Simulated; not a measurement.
# YbZn (Pm-3m): vibrational entropy S against temperature, fitted and tested on a withheld row

System: YbZn (Pm-3m), 1 Yb and 1 Zn in the cell. Cell as run: a = 3.498, b = 3.498, c = 3.498 Å, angles 90.0, 90.0, 90.0°, 2 atoms. From the study “YbZn (Pm-3m): phonons and vibrational spectra”.

Method: DFT PBEsol, scalar-relativistic, plane waves, PAW. Settings shared by all rows: cutoff 420 eV, 12×12×12 k-mesh, 4×4×4 q-mesh, Methfessel-Paxton occupations, smearing width 0.2 eV. The phonon runs are without spin polarisation, although Yb often carries a moment. The 4f shell is treated without a U, so valence and screening may be off. Spin-orbit coupling is left out, which can matter for the heavy elements here. These are harmonic frequencies at zero temperature: anharmonic shifts, linewidths and thermal expansion are left out.

Harmonic thermodynamic functions per atom, from the density of states. Interpolated from a 4×4×4 q mesh.

Results; the value marked ? is withheld:

| temperature (K) | vibrational entropy S (J/mol-atom/K) |
| --- | --- |
| 0 | 0.00 |
| 50 | 8.25 |
| 100 | 20.69 |
| 200 | 36.48 |
| 300 | 46.29 |
| 400 | 53.36 |
| 500 | 58.88 |
| 600 | 63.40 |
| 700 | 67.23 |
| 800 | 70.55 |
| 900 | 73.48 |
| 1000 | ? |

Choose a law, fit it, and give the withheld vibrational entropy S (temperature = 1000 K).

**Law.** At high temperature the harmonic entropy is S = 3R [ln(T/θ₀) + 1] + b/T², with kθ₀ the geometric mean of ħω, so S − 3R ln T is a straight line in 1/T² (3R = 24.943 J/(mol K), T in K). Only rows from 300 K up are used. In symbols, S − 3R ln T = c0 + c1 (10⁴/T²), with vibrational entropy S in J/mol-atom/K.

**Fit.** Least squares on 7 rows: the means are 0.0413953 for 10⁴/T² and -96.1317 for S − 3R ln T; the sums about the means are Sxx = 0.00744136 and Sxy = 0.0159866. So c1 = Sxy/Sxx = 2.1483 and c0 = -96.1317 − c1 × 0.0413953 = -96.2206.

| temperature (K) | 10⁴/T² | S − 3R ln T | computed | fit | computed − fit |
| --- | --- | --- | --- | --- | --- |
| 300 | 0.11111 | -95.9817 | 46.29 | 46.290 | 0.000 |
| 400 | 0.0625 | -96.0875 | 53.36 | 53.361 | -0.001 |
| 500 | 0.04 | -96.1335 | 58.88 | 58.879 | 0.001 |
| 600 | 0.027778 | -96.1612 | 63.40 | 63.400 | 0.000 |
| 700 | 0.020408 | -96.1762 | 67.23 | 67.229 | 0.001 |
| 800 | 0.015625 | -96.1869 | 70.55 | 70.550 | 0.000 |
| 900 | 0.012346 | -96.1949 | 73.48 | 73.481 | -0.001 |

The intercept is 3R (1 − ln θ₀), so θ₀ = exp(1 − c0/3R) = 129 K, or 89.5 cm⁻¹.

**Prediction.** At temperature = 1000 K, 10⁴/T² = 0.01, the fit gives S − 3R ln T = -96.1991, so the law predicts 76.104 J/mol-atom/K. The computed value is 76.10 J/mol-atom/K, within one unit of its last digit of the prediction. The row lies beyond the fitted rows, so this is an extrapolation.

Measured cost: 85 s on 8 threads of AMD EPYC 9R45 (Zen 5), shared host (DFPT phonons, PBEsol, YbZn, 2 atoms, k-mesh 12×12×12, cutoff 420 eV, q-mesh 4×4×4).

[Hosts, paths, dates, database ids (printed as entryN), source tags and the programs' standing remarks are cut or masked in the printed files.]
